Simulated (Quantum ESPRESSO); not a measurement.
# Calculated records

```cif
data_kmgf3
_symmetry_space_group_name_H-M 'Pm-3m'
_symmetry_Int_Tables_number 221
_cell_length_a 3.9069
_cell_length_b 3.9069
_cell_length_c 3.9069
_cell_angle_alpha 90.000
_cell_angle_beta 90.000
_cell_angle_gamma 90.000
_cell_volume 59.64
loop_
_atom_site_label
_atom_site_type_symbol
_atom_site_symmetry_multiplicity
_atom_site_Wyckoff_symbol
_atom_site_fract_x
_atom_site_fract_y
_atom_site_fract_z
_atom_site_occupancy
K1 K 1 b 0.50000 0.50000 0.50000 1
Mg1 Mg 1 a 0.00000 0.00000 0.00000 1
F1 F 3 d 0.50000 0.00000 0.00000 1
_calc_subject 'KMgF3 (Pm-3m): zone-centre phonons'
_calc_method 'DFT LDA, scalar-relativistic, plane waves, PseudoDojo norm-conserving pseudopotentials'
_calc_program 'Quantum ESPRESSO 7.5'
_calc_settings_of_one_run 'cutoff 92 Ry, 8×8×8 k-mesh, fixed occupations, response threshold 1.00e-18, field response on, q point (0, 0, 0)'
_calc_notes 'These are harmonic frequencies at zero temperature: anharmonic shifts and linewidths and thermal expansion are left out.'
_calc_space_group_after_relaxation 'Pm-3m'
_calc_volume_per_atom '11.9 Å³'
_calc_gap_on_the_k_mesh '7.47 eV'
_calc_highest_optical_zone_centre_mode_no_lo_to_term '516.2 cm⁻¹'
_calc_lowest_optical_zone_centre_mode '155.4 cm⁻¹'
_calc_highest_mode_moved_by_the_lo_to_term '598.9 cm⁻¹'
_calc_mean_high_frequency_dielectric_constant '2.16'
_calc_largest_born_charge_in_size_third_of_the_trace '1.99 e'
_calc_mean_static_dielectric_constant '6.64'
_calc_imaginary_optical_modes_at_the_zone_centre_no_q_mesh_in_this_session 'none'
```

Measured cost of this study's runs, whether or not they are used above (LDA, KMgF3, 5 atoms), on shared hosts:

| program | run | k-mesh | cutoff | hardware | runs | wall time |
| --- | --- | --- | --- | --- | --- | --- |
| Quantum ESPRESSO's pw.x | SCF | 4×4×4 | 92 Ry | 4 MPI ranks of Arm Neoverse V2 | 1 | 5.2 s |
| Quantum ESPRESSO's pw.x | cell relaxation | 6×6×6 | 110 Ry | 4 MPI ranks of Arm Neoverse V2 | 1 | 79 s |
| Quantum ESPRESSO's pw.x | SCF | 8×8×8 | 92 Ry | 4 MPI ranks of Arm Neoverse V2 | 5 | 20 s each |
| Quantum ESPRESSO's ph.x | phonons by linear response | 8×8×8 | 92 Ry | 4 MPI ranks of Arm Neoverse V2 | 1 | 14 min |
| Quantum ESPRESSO's dynmat.x | zone-centre modes, IR and Raman | 8×8×8 | 92 Ry | 1 thread of Arm Neoverse V2 | 2 | 0.45 s each |

Each time is that of one step. Some steps read the files of earlier runs, which need not all be listed here.

[Host names and launcher messages were left out of these logs when they were recorded.]

[Logs are printed without paths, hosts, clocks, repeated set-up lines and the standing remarks that a program may print on its own settings, such as how far it seeks lower states.]

[Hosts, paths, dates, database ids (printed as entryN), source tags and the programs' standing remarks are cut or masked in the printed files.]
